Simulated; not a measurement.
# The PbSe/KCl superlattice along [001]: levels across the interface, part 2 of 3

Wanted: how the levels line up in the PbSe/KCl superlattice along [001]. Spin–orbit coupling is left out of the bands throughout.

DFT, LDA, plane-wave PAW, default files, scalar-relativistic.

So far: Set-up; Relaxation.

**3. Bands by layer**

The main run: states along the in-plane path, weighed by the side they lie on, with the projected DOS and the planar potential.

Contents of input.yaml:

```yaml
crystal:
  lattice:
    - [4.3890966436, 0.0, 0.0]
    - [0.0, 4.3890966436, 0.0]
    - [0.0, 0.0, 24.313199304]
  atoms:
    - { symbol: Pb, position: [0.0, 0.0, -0.0008192167] }
    - { symbol: Se, position: [0.5, 0.5, -0.0016728384] }
    - { symbol: Pb, position: [0.5, 0.5, 0.1175573913] }
    - { symbol: Se, position: [0.0, 0.0, 0.1179315896] }
    - { symbol: Pb, position: [0.0, 0.0, 0.2464528793] }
    - { symbol: Se, position: [0.5, 0.5, 0.2459878324] }
    - { symbol: Pb, position: [0.5, 0.5, 0.3648232067] }
    - { symbol: Se, position: [0.0, 0.0, 0.3656057858] }
    - { symbol: K, position: [0.0, 0.0, 0.4958546242] }
    - { symbol: Cl, position: [0.5, 0.5, 0.4944742967] }
    - { symbol: K, position: [0.5, 0.5, 0.6195357121] }
    - { symbol: Cl, position: [0.0, 0.0, 0.6200533226] }
    - { symbol: K, position: [0.0, 0.0, 0.7444613628] }
    - { symbol: Cl, position: [0.5, 0.5, 0.743805383] }
    - { symbol: K, position: [0.5, 0.5, 0.868184607] }
    - { symbol: Cl, position: [0.0, 0.0, 0.8692772915] }
kpoints:
  mp_grid: { grid: [6, 6, 1] }
scf:
  occupations: { method: fermi_dirac, width: 0.02 }
  n_extra_bands: 24
hamiltonian:
  xc: lda
  pseudopotentials: { kind: paw }
output:
  forces: true
  stress: true
  write_potential: true
  volumetric_format: []
  efg: { contact_densities: true }
  dos:
    projected: true
    de: 0.05
    e_range: [-30, 12]
    nscf_kmesh: { grid: [8, 8, 2] }
    method: { smearing: { sigma: 0.1, scheme: gaussian } }
  eigenstates:
    kpoints:
      - [0.5, 0.5, 0.0]
      - [0.46428571, 0.46428571, 0.0]
      - [0.42857143, 0.42857143, 0.0]
      - [0.39285714, 0.39285714, 0.0]
      - [0.35714286, 0.35714286, 0.0]
      - [0.32142857, 0.32142857, 0.0]
      # [... 26 more points ...]
      - [0.5, 0.4, 0.0]
      - [0.5, 0.45, 0.0]
    e_range: [-8.0, 6.0]
    unfold:
      supercell_matrix: [[1, 0, 0], [0, 1, 0], [0, 0, 1]]
      layers: { axis: 3, edges: [0.06223, 0.18223, 0.5567, 0.6767] }
```

Command:

```
> dft run input.yaml --threads 4 --pin off --max-ram 10240MiB --backend cpu --events-out ev --progress --plain --runs-dir out
```

Numbers of over 12 decimals in the logs are rounded to 6 here.

The program printed:

```text
[...]
Pb: output.efg is read without spin–orbit coupling, which moves field gradients at and beside such atoms by some per cent and up to a factor of two; PAW files take it under magnetization.noncollinear and magnetization.spin_orbit
[...]
Crystal: 16 atoms, lattice volume = 468.374 Å³
Basis set: ecut = 420 eV, 9217 PW (Γ)
Bands: 116, of which v1, the nominal top of the filled ones, is band 92 counted from 1 (91 counted from 0)
Symmetry: 8 space group operations
[...]
k-points: 10 of 36
[...]
SCF iter   1: F=—  HF=-78123.364075 eV  |F-HF|=—  |Δ(HF+E_count)|=         —  Δρ=5.79e-3  dr2=2.26e-1  ethr=1.77e-3  ⟨swp⟩=6.8  Hψ=5130  notcnv=0  defer=70
[...]
SCF iter  10: F=-78123.292972 eV  HF=-78123.292972 eV  |F-HF|=2.30e-9  |Δ(HF+E_count)|=   1.18e-8  Δρ=8.99e-7  dr2=7.47e-9  ethr=5.43e-11  ⟨swp⟩=18.1  Hψ=9123  notcnv=0
SCF 1 converged in 10 iterations: F = -78123.292972 eV  dr2 = 7.47e-9
[...]
NSCF: frozen V_eff on 30 k-points
[...]
SCF converged after 10 iterations
Free energy (F): -78123.292972 eV
[...]
Internal energy: -78123.292972 eV  (E = F + TS)
E sigma→0 (E₀):  -78123.292972 eV
Fermi energy:    6.206155 eV
[...]
--- Forces (eV/Å), atoms counted from 1 ---
  atom   1  Pb    -0.00000000     0.00000000     0.00255562
  atom   2  Se    -0.00000000     0.00000000     0.00806313
  atom   3  Pb     0.00000000     0.00000000    -0.00969997
  atom   4  Se     0.00000000     0.00000000     0.00082023
  atom   5  Pb     0.00000000     0.00000000     0.00239092
  atom   6  Se     0.00000000     0.00000000     0.00484251
  atom   7  Pb     0.00000000     0.00000000    -0.00947168
  atom   8  Se     0.00000000     0.00000000     0.00023713
  atom   9  K      0.00000000     0.00000000    -0.00122813
  atom  10  Cl     0.00000000     0.00000000     0.00705936
  atom  11  K      0.00000000     0.00000000    -0.00180290
  atom  12  Cl    -0.00000000     0.00000000     0.00100867
  atom  13  K      0.00000000     0.00000000    -0.00386652
  atom  14  Cl     0.00000000     0.00000000     0.00380873
  atom  15  K     -0.00000000     0.00000000    -0.00761345
  atom  16  Cl     0.00000000     0.00000000     0.00283765
  max |Σ_I F_I| component: 5.87e-5 eV/Å
--- Stress (GPa, compression-positive) ---
       -2.416151       0.000000      -0.000000
        0.000000      -2.416151       0.000000
       -0.000000       0.000000       0.002961
  P = ⅓ Tr σ = -1.6098 GPa (-16.098 kbar)
--- PAW observables at the nuclei: V_zz in 10²¹ V/m², potentials from the cell's mean, atoms counted from 1 ---
  atom   1  Pb V_zz =    -0.941939   η = 0.0000   by run symmetry: allowed
            electrostatic potential = -17474.439818 V   contact ρ = 16469302.665816 e/Å³
  atom   2  Se V_zz =    -7.450402   η = 0.0000   by run symmetry: allowed
            electrostatic potential = -4709.146210 V   contact ρ = 261629.145245 e/Å³
  atom   3  Pb V_zz =   -11.228373   η = 0.0000   by run symmetry: allowed
            electrostatic potential = -17474.501926 V   contact ρ = 16469304.558438 e/Å³
  atom   4  Se V_zz =    -0.771167   η = 0.0000   by run symmetry: allowed
            electrostatic potential = -4708.971762 V   contact ρ = 261630.545318 e/Å³
  atom   5  Pb V_zz =   -11.260059   η = 0.0000   by run symmetry: allowed
            electrostatic potential = -17474.501244 V   contact ρ = 16469304.430328 e/Å³
  atom   6  Se V_zz =    -0.784023   η = 0.0000   by run symmetry: allowed
            electrostatic potential = -4708.971458 V   contact ρ = 261630.552820 e/Å³
  atom   7  Pb V_zz =    -0.855522   η = 0.0000   by run symmetry: allowed
            electrostatic potential = -17474.435928 V   contact ρ = 16469303.160573 e/Å³
  atom   8  Se V_zz =    -7.432711   η = 0.0000   by run symmetry: allowed
            electrostatic potential = -4709.141496 V   contact ρ = 261629.144424 e/Å³
  atom   9  K  V_zz =    -0.514166   η = 0.0000   by run symmetry: allowed
            electrostatic potential = -2066.568556 V   contact ρ = 34517.007520 e/Å³
  atom  10  Cl V_zz =    +1.829598   η = 0.0000   by run symmetry: allowed
            electrostatic potential = -1776.593235 V   contact ρ = 23904.730602 e/Å³
  atom  11  K  V_zz =    -0.497476   η = 0.0000   by run symmetry: allowed
            electrostatic potential = -2066.486594 V   contact ρ = 34516.853237 e/Å³
  atom  12  Cl V_zz =    -0.439871   η = 0.0000   by run symmetry: allowed
            electrostatic potential = -1776.633153 V   contact ρ = 23903.956045 e/Å³
  atom  13  K  V_zz =    -0.504524   η = 0.0000   by run symmetry: allowed
            electrostatic potential = -2066.492404 V   contact ρ = 34516.854247 e/Å³
  atom  14  Cl V_zz =    -0.431952   η = 0.0000   by run symmetry: allowed
            electrostatic potential = -1776.637742 V   contact ρ = 23903.956546 e/Å³
  atom  15  K  V_zz =    -0.501035   η = 0.0000   by run symmetry: allowed
            electrostatic potential = -2066.574370 V   contact ρ = 34517.007331 e/Å³
  atom  16  Cl V_zz =    +1.792406   η = 0.0000   by run symmetry: allowed
            electrostatic potential = -1776.602154 V   contact ρ = 23904.722516 e/Å³
--- Band table (eV; the first three rows and the last of 10) ---
  k-point 0: bands = [... 88 lower, 4.2916, 4.2916, 4.7044, 5.1447, 7.9041, 8.8066, 8.8768, 9.4223, ... 20 higher]
  k-point 1: bands = [... 88 lower, 4.4513, 4.6363, 4.7042, 5.2136, 7.8124, 8.7627, 9.1002, 9.1364, ... 20 higher]
  k-point 2: bands = [... 88 lower, 4.7571, 5.1499, 5.3483, 5.5102, 7.3112, 7.3427, 7.6437, 8.2593, ... 20 higher]
  k-point 9: bands = [... 88 lower, 3.5794, 3.5808, 4.8446, 4.8482, 8.7851, 8.7860, 9.5162, 9.5162, ... 20 higher]
```

It took 3 min on 4 threads of Arm Neoverse V1, shared host; peak memory 2.2 GiB; 12 min of CPU time.

This step gave:

```
gap on the k-mesh                              : 1.021 eV
zero of energy                                 : valence-band maximum
share of occupied states in no projected shell : 0.0032 of the occupied states in the window
```

A(k,E), total over k along the path and E. Zero: valence-band maximum.

Values in eV⁻¹, 12 rows by 16 columns, each cell a mean:
```
 7.6  5.9  5.3  4.8  4.4  5.9  6.9  6.9  6.5  4.6  3.7  3.4  3.8  4.4  6.3  7.3
 6.1  8.0  7.8  7.3  7.2  8.5  8.4  8.9  5.6  3.8  3.0  3.5  4.8  7.8  7.8  6.1
 3.1  2.6  3.0  1.9  3.5  5.0  3.9  4.3  6.2  4.3  1.8  0.7  3.5  3.6  2.2  3.0
 0.2  0.9  2.1  3.4  3.3  1.1  0.9  1.0  1.8  4.3  4.9  4.9  3.7  2.3  0.9  0.2
 0.1  0.1  0.1  0.9  0.4  0.1  0.1  0.1  0.1  1.1  2.8  3.2  1.1  0.1  0.1  0.1
 0.1  0.1  0.4  1.6  1.5  0.5  0.3  0.4  0.8  1.5  2.6  3.2  1.1  0.1  0.1  0.1
 1.6  2.0  3.1  3.2  3.7  3.9  3.9  4.3  4.7  5.3  6.0  5.1  4.4  2.5  1.6  1.6
 4.8  5.6  6.1  5.5  6.5  9.5 11.4 10.7  8.2  5.4  3.2  3.4  5.7  6.1  5.7  4.8
10.8 11.5 10.7 10.3  8.8  6.1  4.9  5.2  6.7  8.5  9.1  8.6  9.6 11.7 11.4 10.7
 3.5  1.8  0.9  0.3  0.5  0.9  1.1  1.0  0.7  0.3  0.2  0.2  0.2  0.2  1.4  3.3
 0.1  0.1  0.1  0.1  0.1  0.1  0.2  0.1  0.1  0.1  0.1  0.1  0.1  0.1  0.1  0.1
 1.2  0.3  0.2  0.8  1.2  1.7  2.0  1.8  1.3  0.4  0.0  0.0  0.0  0.0  0.2  1.2
```
Columns: k along the path (Å⁻¹) from 0 to 2.44; rows upwards: E (eV) from -7.19 to 6.21.

A(k,E), PbSe middle over k along the path and E. Zero: valence-band maximum.

Ten even steps from '0' (0.00 eV⁻¹) to '9' (2.20 eV⁻¹), each cell a mean:
```
44333110001432322232000000011101344
66753333222225766522000000000156766
55676556654589893320111000000667555
23344322123764438844001333349475322
00003221233221012365550000151600000
22231422031300000134634324834022222
00001133414110001113247575023300000
00000002320000000000341223630000000
00000000000000000000003433000000000
00000000000000000000000000000000000
00000013231100000011234356400000000
22222332542333333343344421163222222
00002215237555666554777789524300000
23353462332443333466441100563664332
33434422212356666521011122337334533
33344222332100000000001100111542233
22443323111111111111100000000045522
54210000000000000000000000000000135
00000000000000000000000000000000000
00000000000000000000000000000000000
00000000000112121200000000000000000
32000001212111111121100000000000023
```
Columns: k along the path (Å⁻¹) from 0 to 2.44; rows upwards: E (eV) from -7.19 to 6.21.

A(k,E), KCl middle over k along the path and E. Zero: valence-band maximum.

Values in eV⁻¹, 12 rows by 16 columns, each cell a mean:
```
0.75 0.52 0.58 0.72 0.54 0.90 0.73 0.97 0.97 0.81 0.97 0.96 0.81 0.76 0.73 0.71
0.38 0.59 0.93 0.92 0.92 0.62 0.50 0.59 0.67 0.81 0.68 0.72 0.82 0.78 0.55 0.37
0.37 0.23 0.05 0.05 0.35 0.57 0.69 0.64 0.38 0.10 0.03 0.01 0.02 0.03 0.19 0.36
0.01 0.01 0.01 0.02 0.03 0.05 0.07 0.06 0.03 0.02 0.01 0.02 0.01 0.01 0.01 0.01
0.01 0.01 0.01 0.01 0.01 0.01 0.01 0.01 0.01 0.01 0.01 0.01 0.01 0.00 0.01 0.01
0.01 0.01 0.01 0.01 0.01 0.01 0.01 0.01 0.01 0.01 0.01 0.01 0.01 0.01 0.01 0.01
0.02 0.02 0.02 0.02 0.02 0.02 0.03 0.03 0.02 0.02 0.02 0.02 0.02 0.02 0.02 0.02
0.42 0.42 0.45 0.59 0.83 1.23 1.54 1.37 0.99 0.59 0.38 0.30 0.31 0.35 0.40 0.42
2.13 2.06 2.08 2.02 1.73 1.30 1.03 1.20 1.57 1.93 2.18 2.11 2.19 2.13 2.03 2.12
0.03 0.03 0.03 0.03 0.03 0.03 0.02 0.03 0.03 0.04 0.05 0.05 0.04 0.03 0.03 0.03
0.01 0.01 0.01 0.01 0.01 0.01 0.01 0.01 0.01 0.01 0.01 0.01 0.01 0.01 0.01 0.01
0.00 0.00 0.00 0.00 0.00 0.00 0.00 0.00 0.00 0.00 0.00 0.00 0.00 0.00 0.00 0.00
```
Columns: k along the path (Å⁻¹) from 0 to 2.44; rows upwards: E (eV) from -7.19 to 6.21.

Peaks of A(k,E) at the labelled points: for each region the eleven nearest the zero at most, each over 6 % of that point's highest, less those above the energy where the solved bands run out; weight and spread sum the levels within three half widths or 0.3 eV, so near peaks share levels. Peaks of the spectral function, the first 40 of 93 rows:

```csv
point,weight on,E (eV),A (1/eV),weight near the peak,rms spread of levels (eV)
M,total,-4.35,12.79,2,0
M,total,-4.01,13.2,2,0
M,total,-3.31,15.8,8,0.091
M,total,-3.13,29.97,10,0.151
M,total,-2.83,33.74,10,0.143
M,total,-2.63,15.54,8,0.089
M,total,-2.11,13.02,2,0.001
M,total,-0.85,12.81,2,0.002
M,total,3.09,12.88,2,0
M,total,3.83,12.61,2,0
M,total,4.33,15.31,4,0.055
M,PbSe middle,-4.35,4.181,0.667,0
M,PbSe middle,-4.01,2.285,0.344,0
M,PbSe middle,-3.31,1.728,0.537,0.108
M,PbSe middle,-3.15,1.365,0.552,0.121
M,PbSe middle,-3.07,1.36,0.811,0.202
M,PbSe middle,-2.83,1.829,0.703,0.167
M,PbSe middle,-2.63,1.95,0.56,0.1
M,PbSe middle,-2.11,2.782,0.437,0.001
M,PbSe middle,-0.85,2.533,0.396,0.001
M,PbSe middle,3.09,2.499,0.39,0
M,PbSe middle,3.83,0.423,0.059,0
M,KCl middle,-3.13,6.973,2.086,0.143
M,KCl middle,-2.83,9.092,1.91,0.097
M,KCl middle,-2.63,1.542,1.706,0.062
M,KCl middle,3.83,2.889,0.468,0
M,KCl middle,4.33,1.095,0.279,0.055
M,KCl middle,4.43,1.06,0.279,0.055
M,KCl middle,5.15,1.138,0.345,0.12
M,KCl middle,5.35,1.104,0.327,0.101
M,KCl middle,6.17,4.25,0.9,0.124
Γ,total,-2.69,35.74,12,0.103
Γ,total,-2.53,29.15,13,0.145
Γ,total,-2.31,15.06,6,0.103
Γ,total,-1.89,7.862,3,0.092
Γ,total,-1.69,13.67,5,0.189
Γ,total,-1.41,13.33,4,0.146
Γ,total,-0.99,6.816,1,0
Γ,total,-0.55,6.594,1,0
Γ,total,2.21,6.468,1,0
```

The DOS has structure finer than the step of the table below, so its rows give means over 1 eV, whole bins alone (the curve runs from -29.5 to 5.44 eV). Peaks (eV: height): total -29.2: 34.2, -16.3: 161, -12.9: 75.8, -2.9: 42.8; Cl 3p -2.9: 37.8; K 3p -12.9: 72.4; Se 4p -2.1: 7.57, -1.5: 6.78, -1.0: 6.52, -0.5: 6.04; Pb 6s -7.9: 7.88, -0.5: 1.15.

* holds the states left over by the projection beside any projected weight of its own. Table of DOS by E, zero at the valence-band maximum; means over each step; 7 of 12 lines; values in states/eV/cell:

```csv
E (eV),total,Cl 3p,K 3p,Se 4p,Pb 6s,Se 4s,Pb 6p
-18,0,0,0,0,0,0,0
-17,1.58,3.3e-4,0,0.00414,1.9e-4,0.0144,0.00142
-16,38.4,0.00262,6.0e-4,0.0704,0.00179,0.0870,0.0155
-15,7.12,0.00339,0.628,0.00176,0.00699,0.00105,0.0402
-14,0.879,3.6e-4,0.0516,1.7e-4,0.00126,1.9e-4,0.00656
-13,24.7,0.176,22.5,0.0293,0.178,0.935,0.160
-12,7.23,0.00246,0.584,0.0323,0.260,5.41,0.742
-11,0.108,0,0.00410,1.8e-4,0.00220,0.0919,0.00631
-10,0,0,0,0,0,0,0
-9,8.4e-4,0,0,2.0e-4,6.2e-4,1.2e-5,0
-8,5.51,0.0463,0,0.909,4.26,0.212,0.0471
-7,2.38,0.0248,0,0.267,1.75,0.318,0.0144
-6,0.111,0.00131,0,0.00673,0.0746,0.0275,1.3e-4
-5,0.00475,0,0,0.00248,0,0,0.00220
-4,3.43,1.30,0,1.06,0.0247,0.00951,0.869
-3,25.7,20.1,0,2.82,0.111,0.0554,1.77
-2,9.09,1.14,0,5.70,0.219,0.0696,1.84
-1,7.33,0.191,0,5.60,0.509,0.0452,0.852
0,2.44,0.0283,0,1.80,0.368,0.0177,0.174
1,0.649,0.00653,0,0.0583,0.0141,0.0774,0.468
2,4.50,0.0583,0,0.440,0.0471,0.335,3.40
3,6.34,0.0875,0,0.992,0.0656,0.157,4.40
4,9.38,0.108,0,1.55,0.0498,0.0524,4.18
```

Sums over each group's atoms; a table of it gives point samples, which can step over narrow peaks. DOS of the group against E, zero at the valence-band maximum; 7 of 20 lines; values in states/eV:

```csv
E (eV),other atoms: Cl 3p,other atoms: Se 4p,other atoms: K 3p,other atoms: Pb 6s,KCl middle: Cl 3p,other atoms: Se 4s,other atoms: Pb 6p
-18,0,0,0,0,0,0,0
-16,0,7.0e-4,0,2.1e-5,0,2.0e-4,2.3e-4
-14,0,0,0,0,0,0,0
-12,0.00102,0.0215,0.200,0.218,4.2e-4,3.64,0.534
-10,0,0,0,0,0,0,0
-8,0.0540,0.901,0,4.05,4.1e-5,0.157,0.0450
-6,0,6.7e-5,0,9.3e-4,0,3.6e-4,0
-4,0.275,0.892,0,0.0338,0.00748,0.00689,0.773
-2,0.718,5.69,0,0.267,0.0315,0.0758,1.64
0,0.0174,0.705,0,0.178,2.2e-4,0.0136,0.0972
2,0.0583,0.320,0,0.0296,0.00136,0.287,3.00
4,0.0899,0.755,0,0.0387,0.0272,0.0311,2.31
```

Simulated valence spectra by photon energy, shown to 13 eV, since a deeper line would dwarf them at some energies; the 100 % can be that line's tail at the edge; this run's widths, added to any smearing of the DOS itself: Gaussian 0.6 eV, Lorentzian 0.05 eV plus 0.08 an eV of depth. Table of intensity by binding energy, zero at the valence-band maximum; values in % of the maximum within 13 eV:

```csv
binding energy (eV),21.2 eV,100 eV,150 eV,1486.7 eV,8047.8 eV
-1,0.694,1.08,0.802,1.69,2.14
0,8.02,2.93,3.24,12.7,16.4
1,25.3,7.62,9.06,35.5,39.3
2,36.9,19.6,20.1,41.0,43.2
3,96.7,97.2,92.4,59.9,37.0
4,17.0,15.1,14.1,15.3,16.5
5,2.27,3.49,2.79,4.65,6.80
6,1.20,3.08,2.31,5.72,11.8
7,2.46,4.78,4.04,15.0,42.9
8,3.99,6.08,5.35,21.7,64.6
9,0.832,5.46,4.04,10.0,19.2
10,0.314,8.16,6.25,12.4,18.7
11,-,17.3,14.7,26.7,42.4
12,-,51.1,49.5,69.3,99.4
```

Maxima picked by a test of local sharpness, so broad peaks and shoulders can be missing; peaks within 0.45 eV of a curve's cut are left out. Valence peaks, by row:

```csv
photon energy (eV),binding energy (eV),height (% of the maximum within 13 eV),main shell,its share (%)
21.2,7.739,4.403,Se 4p,58.01
21.2,2.889,100,Cl 3p,85.73
100,28.99,16.27,K 3s,94.3
100,16.29,236.7,Pb 5d,97.43
100,12.84,97.44,K 3p,79.83
100,7.739,6.283,Pb 5d,26.95
100,2.889,100,Cl 3p,96.08
150,28.99,15.08,K 3s,97.43
150,16.29,63.88,Pb 5d,90.47
150,14.64,39.23,Cl 3s,43.38
150,12.84,100,K 3p,88.72
150,7.739,5.661,Pb 6s,31.73
150,2.889,95.11,Cl 3p,95.56
1487,28.99,34.37,K 3s,95.66
1487,16.29,406.7,Pb 5d,97.87
1487,12.79,100,K 3p,59.66
1487,7.739,23.82,Pb 6s,54.75
1487,2.839,62.29,Cl 3p,64.43
8048,28.99,50.24,K 3s,95.94
8048,16.29,569.7,Pb 5d,98.16
8048,12.09,100,Se 4s,62.82
8048,7.689,73.24,Pb 6s,79.82
8048,1.989,43.25,Se 4p,44.22
8048,0.7395,40.63,Se 4p,45.15
```

The planar mean, electrostatic potential oscillates, so the rows of the table below give means over windows of 2.97 Å about each position, cut where the curve ends. Its maxima inside the range that stand out by 2 % of the span (Å: eV): 1.4: 3.01, 4.5: 3.56, 7.4: 3.04, 10.5: 3.81, 13.5: 3.52, 16.6: 3.59, 19.6: 3.53, 22.6: 3.80. Its minima: 2.8: -8.15, 5.9: -8.14, 8.9: -8.09, 12.0: -7.82, 15.1: -7.82, 18.1: -7.88, 21.1: -7.77.

From the valence-band maximum. The planar mean, electrostatic potential by z; means over each step:

z (Å), planar mean, electrostatic potential (eV) and a bar from the least value:
```
     1.49      -2.94 
     4.46      -1.89 ###############
     7.42      -2.94 
    10.39      -0.95 #############################
    13.36      -0.86 ##############################
    16.33      -0.88 ##############################
    19.30      -0.89 ##############################
    22.27      -0.92 #############################
```

The intensity has structure finer than the step of the table below, so its rows give means over 1 eV, whole bins alone (the curve runs from -29.5 to 1.44 eV). Peaks (eV: height): Se K-beta valence -1.6: 100.0; Se K-beta valence, E along x -1.6: 98.7; Se K-beta valence, E along y -1.6: 98.7; Se K-beta valence, E along z -1.5: 103; Se L3-N1 -12.0: 99.9.

Shapes are the site's partial DOS without matrix elements, which overweights lines from ligand s bands. Intensity against emission energy less the core level's binding energy, zero at the valence-band maximum; means over each step; 7 of 10 lines; values in % of the unpolarised maximum:

```csv
emission energy less the core level's binding energy (eV),Se K-beta valence,"Se K-beta valence, E along x","Se K-beta valence, E along y","Se K-beta valence, E along z",Se L3-N1,Cl K-beta,"Cl K-beta, E along x"
-28,0.379,0.365,0.365,0.406,0.458,0.0591,0.0592
-27,0.408,0.397,0.397,0.430,0.521,0.0555,0.0555
-26,0.443,0.433,0.433,0.462,0.598,0.0562,0.0562
-25,0.485,0.476,0.476,0.503,0.694,0.0595,0.0594
-24,0.534,0.525,0.525,0.552,0.816,0.0643,0.0642
-23,0.593,0.583,0.583,0.613,0.974,0.0706,0.0704
-22,0.664,0.653,0.653,0.687,1.18,0.0782,0.0780
-21,0.753,0.740,0.740,0.780,1.47,0.0876,0.0873
-20,0.868,0.851,0.851,0.901,1.89,0.0993,0.0987
-19,1.02,1.00,1.00,1.07,2.53,0.114,0.113
-18,1.25,1.22,1.22,1.31,3.61,0.134,0.132
-17,1.55,1.50,1.50,1.64,5.58,0.163,0.158
-16,1.79,1.74,1.74,1.91,8.17,0.203,0.197
-15,1.97,1.90,1.90,2.11,12.7,0.272,0.268
-14,2.26,2.16,2.16,2.47,25.7,0.440,0.436
-13,2.76,2.62,2.62,3.04,59.8,0.750,0.749
-12,3.38,3.24,3.24,3.66,94.6,0.611,0.608
-11,4.28,4.17,4.17,4.51,59.0,0.515,0.506
-10,5.98,5.86,5.86,6.20,24.4,0.595,0.576
-9,9.20,9.04,9.04,9.51,13.9,0.809,0.748
-8,13.2,13.0,13.0,13.7,13.7,1.25,1.06
-7,14.8,14.6,14.6,15.2,12.9,1.81,1.64
-6,17.0,16.9,16.9,17.1,7.00,3.01,2.93
-5,25.4,25.5,25.5,25.2,3.92,6.99,6.81
-4,44.3,44.6,44.6,43.6,3.31,29.5,28.3
-3,71.6,72.4,72.4,70.1,3.77,86.2,89.4
-2,95.2,94.7,94.7,96.2,3.92,33.7,34.3
-1,93.0,91.2,91.2,96.7,3.14,8.45,7.77
0,61.4,60.3,60.3,63.6,1.96,3.41,3.20
```

[end of part 2 of 3]

[Logs are printed without paths, hosts, clocks, repeated set-up lines and the standing remarks that a program may print on its own settings, such as how far it seeks lower states.]

[Hosts, paths, dates, database ids (printed as entryN), source tags and the programs' standing remarks are cut or masked in the printed files.]

[Maps of the electrostatic potential energy from the program leave out the sawtooth potential of an applied field or a dipole correction, so their vacuum need not be flat; work functions include it.]
